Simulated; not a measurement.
**Fermi-contact shifts in BaNiF4**

Wanted: contact shifts and dipolar anisotropies of 19F and 137Ba in paramagnetic BaNiF4 at 298 K.

Program: an electronic-structure code. Level of theory: DFT, r2SCAN, plane-wave PAW, default files (PAW set soft_2), collinear spin, scalar-relativistic. Results are calculated unless marked as measured.

## (1) Set-up

The structure is orthorhombic, space group Cmc2_1 (No. 36). The conventional cell has a = 4.159 Å, b = 14.492 Å, c = 5.808 Å, α = 90.00°, β = 90.00°, γ = 90.00°. Ba has 11 F at 2.61 to 3.29 Å nearest. Nearest to Ni lie 6 F at 1.95 to 2.08 Å. Nearest to F lie 2 Ni at 2.08 Å and 3 Ba at 2.82 to 3.29 Å. Nearest to F lie 2 Ni at 1.98 to 2.03 Å and 2 Ba at 2.83 Å. Nearest to F lie 1 Ni at 1.95 Å and 3 Ba at 2.61 to 3.04 Å. Nearest to F lie 1 Ni at 1.97 Å and 3 Ba at 2.66 to 2.70 Å. Farther neighbours and most contacts between anions are not listed.

Coordinates:

```cif
data_structure
_symmetry_space_group_name_H-M 'P 1'
_symmetry_Int_Tables_number 1
_cell_length_a 7.5385
_cell_length_b 7.5385
_cell_length_c 5.8078
_cell_angle_alpha 90.000
_cell_angle_beta 90.000
_cell_angle_gamma 147.974
_cell_volume 175.03
loop_
_atom_site_label
_atom_site_type_symbol
_atom_site_fract_x
_atom_site_fract_y
_atom_site_fract_z
_atom_site_occupancy
Ba1 Ba 0.14478 0.85522 0.25626 1
Ba2 Ba 0.85522 0.14478 0.75626 1
Ni3 Ni 0.41196 0.58804 0.21869 1
Ni4 Ni 0.58804 0.41196 0.71869 1
F5 F 0.92067 0.07933 0.21375 1
F6 F 0.07933 0.92067 0.71375 1
F7 F 0.52616 0.47384 0.40464 1
F8 F 0.47384 0.52616 0.90464 1
F9 F 0.33250 0.66750 0.48927 1
F10 F 0.66750 0.33250 0.98927 1
F11 F 0.30176 0.69824 0.02021 1
F12 F 0.69824 0.30176 0.52021 1
```

The cell is an entry of the Crystallography Open Database; it need not be the form that is stable at ambient conditions. The atoms were relaxed beforehand at this level of theory at fixed cell, with all moments parallel.

## (2) The ferromagnetic state

With all Ni moments parallel, the spin density at each nucleus is that of the fully magnetised paramagnet.

input.yaml reads:

```yaml
crystal:
  lattice:
    - [2.07955, -7.246, 0.0]
    - [2.07955, 7.246, 0.0]
    - [0.0, 0.0, 5.8078]
  atoms:
    - { symbol: Ba, position: [0.1447825364, 0.8552174636, 0.2562640118] }
    - { symbol: Ba, position: [0.8552174636, 0.1447825364, 0.7562640118] }
    - { symbol: Ni, position: [0.4119644746, 0.5880355254, 0.2186858181], spin: 2.0 }
    - { symbol: Ni, position: [0.5880355254, 0.4119644746, 0.7186858181], spin: 2.0 }
    - { symbol: F, position: [0.9206723559, 0.0793276441, 0.2137548669] }
    - { symbol: F, position: [0.0793276441, 0.9206723559, 0.7137548669] }
    - { symbol: F, position: [0.5261628159, 0.4738371841, 0.4046419788] }
    - { symbol: F, position: [0.4738371841, 0.5261628159, 0.9046419788] }
    - { symbol: F, position: [0.3324998094, 0.6675001906, 0.4892725525] }
    - { symbol: F, position: [0.6675001906, 0.3324998094, 0.9892725525] }
    - { symbol: F, position: [0.3017574241, 0.6982425759, 0.0202107719] }
    - { symbol: F, position: [0.6982425759, 0.3017574241, 0.5202107719] }
magnetization:
  spin_polarized: true
kpoints:
  mp_grid: { grid: [6, 6, 4] }
scf:
  lower_state_search: "off"
  occupations: { method: fermi_dirac, width: 0.02 }
hamiltonian:
  xc: r2scan
output:
  efg:
    contact_densities: true
    quadrupole_moments_barn: { Ba: 0.236, Ni: 0.162 }
  forces: false
  write_density: true
  write_potential: true
  elf: true
  volumetric_format: npy
```

The run is started by

```console
> dft run input.yaml --threads 4 --pin off --max-ram 8192MiB --backend cpu --events-out ev --progress --plain --runs-dir out
```

Numbers of over 12 decimals in the logs are rounded to 6 here.

What it wrote:

```text
[a pick of lines, long numbers rounded; other set-up, energy and force rows are left out]
Functional definition: r2SCAN
Crystal: 12 atoms, lattice volume = 175.029 Å³
Basis set: ecut = 500 eV, 4485 PW (Γ), exchange–correlation on 240×240×180 points (64 copies of the dense FFT grid, shifted against one another)
Symmetry: 4 space group operations
Magnetic group: BNS 36.172 (UNI 270), of the structure as read, at distance tolerance 5.6e-5 Å
k-points: 39 of 144 (time reversal used)
Functional: x = r2scan, c = r2scan; τ floored in thin density (d = 2e-4 eV/Å³)
SCF iter   1: F=-29953.606067 eV  HF=-30143.464146 eV  |F-HF|=1.90e2  |Δ(HF+E_count)|=         —  Δρ=2.78e-1 (↑1.13e-1 ↓2.78e-1)  dr2=2.02e2  dr2_τ=5.29e-1  dr2_m=1.42e1  M=1.203 μB ∫|m|=1.225 μB  β_m=0.30  ethr=3.10e-3  ⟨swp⟩=12.2  Hψ=29025  notcnv=0  defer=28
preconditioner: auto → Kerker (q_TF=auto, 2.533 Å⁻¹)  [metal: Δε(μ)=0.002 eV  Ē_g=14.322 eV  σ=0.020 eV  W_gap=0.03  n_scr=44 (ndim 8)  ℏωp=26.9 eV  f_vac=0.008  D(μ)=23.41/eV (n_scr^D=356)]
SCF iter   2: F=-30108.760956 eV  HF=-30111.475159 eV  |F-HF|=2.71e0  |Δ(HF+E_count)|=    3.20e1  Δρ=5.29e-2 (↑3.21e-2 ↓5.29e-2)  dr2=6.35e0  dr2_τ=4.72e-1  dr2_m=8.19e-1  M=3.997 μB ∫|m|=4.016 μB  β_m=0.30  ethr=3.10e-3  ⟨swp⟩=4.5  Hψ=15650  notcnv=0  defer=354  κ⁻¹=1.0e0(r=1)
SCF iter   3: F=-30111.399625 eV  HF=-30111.873891 eV  |F-HF|=4.74e-1  |Δ(HF+E_count)|=   3.99e-1  Δρ=3.82e-2 (↑1.92e-2 ↓3.82e-2)  dr2=3.65e0  dr2_τ=3.67e-2  dr2_m=4.69e-1  M=4.000 μB ∫|m|=4.048 μB  β_m=0.30  ethr=3.10e-3  ⟨swp⟩=3.5  Hψ=11780  notcnv=0  defer=570  κ⁻¹=3.9e-3(r=2)
SCF iter   4: F=-30112.657621 eV  HF=-30112.566442 eV  |F-HF|=9.12e-2  |Δ(HF+E_count)|=   6.93e-1  Δρ=1.99e-2 (↑1.30e-2 ↓1.99e-2)  dr2=1.23e0  dr2_τ=1.38e-2  dr2_m=2.48e-1  M=4.000 μB ∫|m|=4.069 μB  β_m=1.20  ethr=3.10e-3  ⟨swp⟩=3.7  Hψ=9797  notcnv=0  defer=600
SCF iter   5: F=-30112.889790 eV  HF=-30112.649258 eV  |F-HF|=2.41e-1  |Δ(HF+E_count)|=   8.28e-2  Δρ=9.86e-3 (↑9.43e-3 ↓9.86e-3)  dr2=8.73e-1  dr2_τ=3.73e-3  dr2_m=8.62e-3  M=4.000 μB ∫|m|=4.130 μB  β_m=1.20  ethr=1.10e-3  ⟨swp⟩=2.7  Hψ=10787  notcnv=0  defer=608  κ⁻¹=1.0e0(r=1)
SCF iter   6: F=-30112.978532 eV  HF=-30113.027515 eV  |F-HF|=4.90e-2  |Δ(HF+E_count)|=   3.78e-1  Δρ=7.41e-3 (↑7.41e-3 ↓7.26e-3)  dr2=6.27e-1  dr2_τ=1.83e-3  dr2_m=8.22e-4  M=4.000 μB ∫|m|=4.121 μB  β_m=1.20  ethr=7.80e-4  ⟨swp⟩=2.7  Hψ=5912  notcnv=0  defer=607  κ⁻¹=1.0e-1(r=2)
SCF iter   7: F=-30113.081638 eV  HF=-30113.203324 eV  |F-HF|=1.22e-1  |Δ(HF+E_count)|=   1.76e-1  Δρ=3.94e-3 (↑3.26e-3 ↓3.94e-3)  dr2=2.07e-1  dr2_τ=8.36e-4  dr2_m=1.38e-3  M=4.000 μB ∫|m|=4.099 μB  β_m=1.20  ethr=5.60e-4  ⟨swp⟩=3.7  Hψ=10715  notcnv=0  defer=607  κ⁻¹=3.8e-2(r=3)
SCF iter   8: F=-30113.111329 eV  HF=-30113.038309 eV  |F-HF|=7.30e-2  |Δ(HF+E_count)|=   1.65e-1  Δρ=2.90e-3 (↑2.90e-3 ↓2.89e-3)  dr2=6.32e-2  dr2_τ=5.12e-4  dr2_m=1.25e-4  M=4.000 μB ∫|m|=4.090 μB  β_m=1.20  ethr=1.85e-4  ⟨swp⟩=3.7  Hψ=12094  notcnv=0  defer=654  κ⁻¹=2.6e-2(r=4)
SCF iter   9: F=-30113.137450 eV  HF=-30113.099855 eV  |F-HF|=3.76e-2  |Δ(HF+E_count)|=   6.15e-2  Δρ=2.15e-3 (↑2.11e-3 ↓2.15e-3)  dr2=2.22e-2  dr2_τ=1.16e-4  dr2_m=3.55e-5  M=4.000 μB ∫|m|=4.093 μB  β_m=1.20  ethr=5.64e-5  ⟨swp⟩=3.7  Hψ=9823  notcnv=0  defer=654  κ⁻¹=2.8e-3(r=5)
SCF iter  10: F=-30113.147321 eV  HF=-30113.149107 eV  |F-HF|=1.79e-3  |Δ(HF+E_count)|=   4.93e-2  Δρ=1.30e-3 (↑9.71e-4 ↓1.30e-3)  dr2=7.06e-3  dr2_τ=5.02e-5  dr2_m=1.40e-4  M=4.000 μB ∫|m|=4.097 μB  β_m=1.20  ethr=1.98e-5  ⟨swp⟩=3.2  Hψ=10397  notcnv=0  defer=654  κ⁻¹=1.3e-3(r=6)
[...]
SCF iter  14: F=-30113.148548 eV  HF=-30113.148514 eV  |F-HF|=3.39e-5  |Δ(HF+E_count)|=   2.88e-4  Δρ=1.38e-4 (↑1.38e-4 ↓1.12e-4)  dr2=2.15e-4  dr2_τ=8.73e-7  dr2_m=1.23e-6  M=4.000 μB ∫|m|=4.101 μB  β_m=1.20  ethr=5.18e-7  ⟨swp⟩=2.0  Hψ=7875  notcnv=0  defer=654  κ⁻¹=5.6e-5(r=8)
SCF iter  15: F=-30113.148603 eV  HF=-30113.148566 eV  |F-HF|=3.77e-5  |Δ(HF+E_count)|=   5.21e-5  Δρ=8.79e-5 (↑8.55e-5 ↓8.79e-5)  dr2=8.53e-5  dr2_τ=4.51e-7  dr2_m=1.14e-7  M=4.000 μB ∫|m|=4.100 μB  β_m=1.20  ethr=1.92e-7  ⟨swp⟩=2.0  Hψ=9776  notcnv=0  defer=654  κ⁻¹=4.6e-5(r=8)
SCF iter  16: F=-30113.148651 eV  HF=-30113.148639 eV  |F-HF|=1.21e-5  |Δ(HF+E_count)|=   7.31e-5  Δρ=7.31e-5 (↑7.31e-5 ↓7.31e-5)  dr2=4.71e-5  dr2_τ=2.48e-7  dr2_m=2.82e-7  M=4.000 μB ∫|m|=4.100 μB  β_m=1.20  ethr=7.62e-8  ⟨swp⟩=2.0  Hψ=5628  notcnv=0  defer=654  κ⁻¹=1.2e-4(r=8)
SCF iter  17: F=-30113.148660 eV  HF=-30113.148634 eV  |F-HF|=2.61e-5  |Δ(HF+E_count)|=   5.25e-6  Δρ=4.59e-5 (↑4.59e-5 ↓4.52e-5)  dr2=1.44e-5  dr2_τ=1.35e-7  dr2_m=2.82e-8  M=4.000 μB ∫|m|=4.100 μB  β_m=1.20  ethr=4.21e-8  ⟨swp⟩=2.0  Hψ=9326  notcnv=0  defer=654  κ⁻¹=7.9e-5(r=8)
SCF iter  18: F=-30113.148662 eV  HF=-30113.148632 eV  |F-HF|=3.10e-5  |Δ(HF+E_count)|=   2.04e-6  Δρ=3.91e-5 (↑3.71e-5 ↓3.91e-5)  dr2=6.35e-6  dr2_τ=1.08e-7  dr2_m=2.16e-8  M=4.000 μB ∫|m|=4.100 μB  β_m=1.20  ethr=1.29e-8  ⟨swp⟩=2.0  Hψ=6254  notcnv=0  defer=654  κ⁻¹=2.5e-4(r=8)
SCF iter  19: F=-30113.148665 eV  HF=-30113.148660 eV  |F-HF|=5.24e-6  |Δ(HF+E_count)|=   2.82e-5  Δρ=2.55e-5 (↑2.55e-5 ↓2.47e-5)  dr2=3.27e-6  dr2_τ=3.57e-8  dr2_m=1.14e-8  M=4.000 μB ∫|m|=4.100 μB  β_m=1.20  ethr=5.67e-9  ⟨swp⟩=2.0  Hψ=9170  notcnv=0  defer=654  κ⁻¹=7.9e-5(r=8)
SCF iter  20: F=-30113.148666 eV  HF=-30113.148665 eV  |F-HF|=5.36e-7  |Δ(HF+E_count)|=   5.60e-6  Δρ=1.22e-5 (↑1.15e-5 ↓1.22e-5)  dr2=1.11e-6  dr2_τ=1.03e-8  dr2_m=5.95e-9  M=4.000 μB ∫|m|=4.100 μB  β_m=1.20  ethr=2.92e-9  ⟨swp⟩=2.0  Hψ=9170  notcnv=0  defer=654  κ⁻¹=5.2e-4(r=8)
SCF iter  21: F=-30113.148666 eV  HF=-30113.148663 eV  |F-HF|=3.01e-6  |Δ(HF+E_count)|=   2.44e-6  Δρ=9.91e-6 (↑9.91e-6 ↓9.69e-6)  dr2=3.23e-7  dr2_τ=8.71e-9  dr2_m=1.16e-9  M=4.000 μB ∫|m|=4.100 μB  β_m=1.20  ethr=9.87e-10  ⟨swp⟩=2.0  Hψ=9170  notcnv=0  defer=654  κ⁻¹=2.0e-4(r=8)
SCF iter  22: F=-30113.148666 eV  HF=-30113.148665 eV  |F-HF|=9.05e-7  |Δ(HF+E_count)|=   2.26e-6  Δρ=6.17e-6 (↑6.16e-6 ↓6.17e-6)  dr2=1.28e-7  dr2_τ=3.05e-9  dr2_m=1.39e-9  M=4.000 μB ∫|m|=4.100 μB  β_m=1.20  ethr=2.88e-10  ⟨swp⟩=2.0  Hψ=9170  notcnv=0  defer=654  κ⁻¹=2.8e-4(r=8)
SCF iter  23: F=-30113.148666 eV  HF=-30113.148666 eV  |F-HF|=7.06e-9  |Δ(HF+E_count)|=   9.69e-7  Δρ=2.94e-6 (↑2.90e-6 ↓2.94e-6)  dr2=3.70e-8  dr2_τ=6.72e-10  dr2_m=2.44e-10  M=4.000 μB ∫|m|=4.100 μB  ethr=8.93e-11  ⟨swp⟩=16.9  Hψ=29184  notcnv=0
SCF 1 converged in 23 iterations: F = -30113.148666 eV  dr2 = 3.70e-8
SCF converged after 23 iterations
Magnetization: 4.0000 μB (58.0000 up, 54.0000 down)
Absolute magnetization: 4.0972 μB (∫|ρ↑−ρ↓|, with the PAW one-centre terms)
Per-site moments (μB) at R_I (Å): [(0.000190199, 1.078621), (0.000190199, 1.078621), (1.711460, 0.803670), (1.711460, 0.803670), (0.065411, 0.859474), (0.065411, 0.859474), (0.062375, 0.815175), (0.062375, 0.815175), (0.043042, 0.803670), (0.043042, 0.803670), (0.042422, 0.812480), (0.042422, 0.812480)]
Free energy (F): -30113.148666 eV
Fermi energy:    7.494655 eV
--- PAW observables at the nuclei: V_zz in 10²¹ V/m², potentials from the cell's mean, atoms counted from 1 ---
  atom   1  Ba V_zz =   +13.202006   η = 0.2828   by run symmetry: allowed   C_q = +75.3366 MHz
            electrostatic potential = -9621.854745 V   contact ρ = 2064261.966084 e/Å³   contact ρ_s (e/Å³): all electrons -0.039082, valence -0.040309
  atom   2  Ba V_zz =   +13.202006   η = 0.2828   by run symmetry: allowed   C_q = +75.3366 MHz
            electrostatic potential = -9621.854745 V   contact ρ = 2064261.966084 e/Å³   contact ρ_s (e/Å³): all electrons -0.039082, valence -0.040309
  atom   3  Ni V_zz =    +4.114126   η = 0.3152   by run symmetry: allowed   C_q = +16.1156 MHz
            electrostatic potential = -3566.275405 V   contact ρ = 130256.742397 e/Å³   contact ρ_s (e/Å³): all electrons -1.403374, valence +4.420774
  atom   4  Ni V_zz =    +4.114126   η = 0.3152   by run symmetry: allowed   C_q = +16.1156 MHz
            electrostatic potential = -3566.275405 V   contact ρ = 130256.742397 e/Å³   contact ρ_s (e/Å³): all electrons -1.403374, valence +4.420774
  atom   5  F  V_zz =    +9.305454   η = 0.0913   by run symmetry: allowed
            electrostatic potential = -739.832915 V   contact ρ = 3120.057568 e/Å³   contact ρ_s (e/Å³): all electrons +0.858031, valence +1.029656
  atom   6  F  V_zz =    +9.305454   η = 0.0913   by run symmetry: allowed
            electrostatic potential = -739.832915 V   contact ρ = 3120.057568 e/Å³   contact ρ_s (e/Å³): all electrons +0.858031, valence +1.029656
  atom   7  F  V_zz =    +8.564217   η = 0.2327   by run symmetry: allowed
            electrostatic potential = -739.466979 V   contact ρ = 3119.865632 e/Å³   contact ρ_s (e/Å³): all electrons +0.871253, valence +1.039309
  atom   8  F  V_zz =    +8.564217   η = 0.2327   by run symmetry: allowed
            electrostatic potential = -739.466979 V   contact ρ = 3119.865632 e/Å³   contact ρ_s (e/Å³): all electrons +0.871253, valence +1.039309
  atom   9  F  V_zz =    +6.393990   η = 0.1025   by run symmetry: allowed
            electrostatic potential = -740.006366 V   contact ρ = 3120.063264 e/Å³   contact ρ_s (e/Å³): all electrons +0.409155, valence +0.520920
  atom  10  F  V_zz =    +6.393990   η = 0.1025   by run symmetry: allowed
            electrostatic potential = -740.006366 V   contact ρ = 3120.063264 e/Å³   contact ρ_s (e/Å³): all electrons +0.409155, valence +0.520920
  atom  11  F  V_zz =    +5.666963   η = 0.0546   by run symmetry: allowed
            electrostatic potential = -740.002180 V   contact ρ = 3120.100349 e/Å³   contact ρ_s (e/Å³): all electrons +0.397764, valence +0.507873
  atom  12  F  V_zz =    +5.666963   η = 0.0546   by run symmetry: allowed
            electrostatic potential = -740.002180 V   contact ρ = 3120.100349 e/Å³   contact ρ_s (e/Å³): all electrons +0.397764, valence +0.507873
--- Band table (eV; the first three rows and the last of 78) ---
  k-point 0 ↑: bands = ["-101.5749", "-101.5749", "-60.5107", "-60.5107", "-60.4777", "-60.4774", "-60.4260", "-60.4257", "-19.8889", "-19.7170", "-17.7119", "-17.5547", "-17.1759", "-17.0825", "-17.0430", "-16.9934", "-16.9491", "-16.9377", "-4.5086", "-4.4914", "-4.4847", "-4.4677", "-4.3997", "-4.3102", "-0.0383", "0.3140", "0.8856", "1.0852", "1.1235", "1.3585", "1.4256", "1.6119", "1.6428", "1.9750", "2.0336", " [...]
  k-point 1 ↑: bands = ["-101.5749", "-101.5749", "-60.5107", "-60.5107", "-60.4777", "-60.4774", "-60.4260", "-60.4258", "-19.8584", "-19.7359", "-17.7012", "-17.5968", "-17.2135", "-17.1233", "-17.0233", "-16.9925", "-16.9265", "-16.8883", "-4.5216", "-4.4911", "-4.4752", "-4.4188", "-4.4102", "-4.2922", "-0.0031", "0.2090", "1.0484", "1.1263", "1.2446", "1.2893", "1.3877", "1.6225", "1.6238", "2.0449", "2.0854", " [...]
  k-point 2 ↑: bands = ["-101.5749", "-101.5749", "-60.5107", "-60.5107", "-60.4775", "-60.4775", "-60.4259", "-60.4259", "-19.7913", "-19.7913", "-17.6639", "-17.6639", "-17.2035", "-17.2035", "-16.9947", "-16.9947", "-16.8791", "-16.8791", "-4.5167", "-4.5167", "-4.4399", "-4.4399", "-4.3212", "-4.3212", "0.0761", "0.0761", "1.1871", "1.1871", "1.2603", "1.2603", "1.6188", "1.6188", "1.7355", "1.7355", "2.1593", "2 [...]
  k-point 38 ↓: bands = ["-98.2629", "-98.2629", "-57.3583", "-57.3583", "-57.3099", "-57.3099", "-57.2911", "-57.2911", "-19.7823", "-19.7823", "-17.5404", "-17.5404", "-17.0735", "-17.0735", "-16.8397", "-16.8397", "-16.7712", "-16.7712", "-4.5367", "-4.5367", "-4.4376", "-4.4376", "-4.2962", "-4.2962", "0.6826", "0.6826", "1.4086", "1.4086", "1.7045", "1.7045", "1.8421", "1.8421", "2.1501", "2.1501", "2.2087", "2. [...]
```

Elapsed: 1.9 min, on 4 threads of Arm Neoverse V2, shared host; peak memory 1.7 GiB.

The cell holds 4.00 μB on 2 Ni, so S = 1.00. The contact field is B = (2μ₀/3) μB ρ_s, 7.769 T for 1 e/Å³, and A_iso = γB/(2πS) sums over all ions. The valence part leaves out the polarisation of the shells that the files keep in the core (H has none; for Li and Na most or all inner electrons count as valence):

| site | atom | atoms in cell | links to Ni | field (T) | valence part (T) | A_iso (MHz) |
| --- | --- | --- | --- | --- | --- | --- |
| F(1) | 5 | 2 | bonded to 2 Ni at 2.08 Å | 6.67 | 8.00 | 267 |
| F(2) | 7 | 2 | bonded to 2 Ni at 1.98 to 2.03 Å | 6.77 | 8.07 | 271 |
| F(3) | 9 | 2 | bonded to 1 Ni at 1.95 Å | 3.18 | 4.05 | 127 |
| F(4) | 11 | 2 | bonded to 1 Ni at 1.97 Å | 3.09 | 3.95 | 124 |
| Ba | 1 | 2 | 7 Ni through links of 88 to 96° (10), 100° (1) and 110 to 114° (5) | -0.304 | -0.313 | -1.45 |

Spin density in the bc plane of the conventional cell at fractional x = 0.000, with atoms of Ba and Ni and F within 0.2 Å of it.

Values in e/Å³, 9 rows by 16 columns, each cell a mean:
```
0.0 0.0 0.0 0.0 0.0 0.1 0.0 0.0 0.1 0.0 0.0 0.0 0.0 0.0 0.0 0.0
0.0 0.0 0.0 0.0 0.0 0.0 0.8 0.2 0.1 0.0 0.0 0.0 0.0 0.0 0.0 0.0
0.0 0.0 0.0 0.0 0.0 0.1 3.4 0.6 0.0 0.0 0.0 0.0 0.0 0.0 0.0 0.0
0.0 0.0 0.0 0.0 0.0 0.1 0.4 0.1 0.0 0.0 0.0 0.0 0.0 0.0 0.0 0.0
0.0 0.0 0.0 0.0 0.1 0.0 0.0 0.1 0.0 0.0 0.1 0.0 0.0 0.0 0.0 0.0
0.0 0.0 0.0 0.0 0.0 0.0 0.0 0.1 0.0 0.1 0.0 0.0 0.0 0.0 0.0 0.0
0.0 0.0 0.0 0.0 0.0 0.0 0.0 0.0 0.2 2.7 0.1 0.0 0.0 0.0 0.0 0.0
0.0 0.0 0.0 0.0 0.0 0.0 0.0 0.0 0.1 2.0 0.2 0.0 0.0 0.0 0.0 0.0
0.0 0.0 0.0 0.0 0.0 0.1 0.0 0.0 0.0 0.0 0.0 0.1 0.0 0.0 0.0 0.0
```
Columns run along b (14.5 Å), rows up along c (5.8 Å), edges of the conventional cell, whose origin can differ from the input's. Atoms in or near the plane, at fractional coordinates: Ba at (0.86, 0.26), Ba at (0.14, 0.76), Ni at (0.59, 0.22), Ni at (0.41, 0.72), F at (0.08, 0.21), F at (0.92, 0.71), F at (0.47, 0.40), F at (0.53, 0.90), F at (0.67, 0.49), F at (0.33, 0.99), F at (0.70, 0.02), F at (0.30, 0.52).

(Continued in part 2 of 2.)

[Logs are printed without paths, hosts, clocks, repeated set-up lines and the standing remarks that a program may print on its own settings, such as how far it seeks lower states.]

[Hosts, paths, dates, database ids (printed as entryN), source tags and the programs' standing remarks are cut or masked in the printed files.]
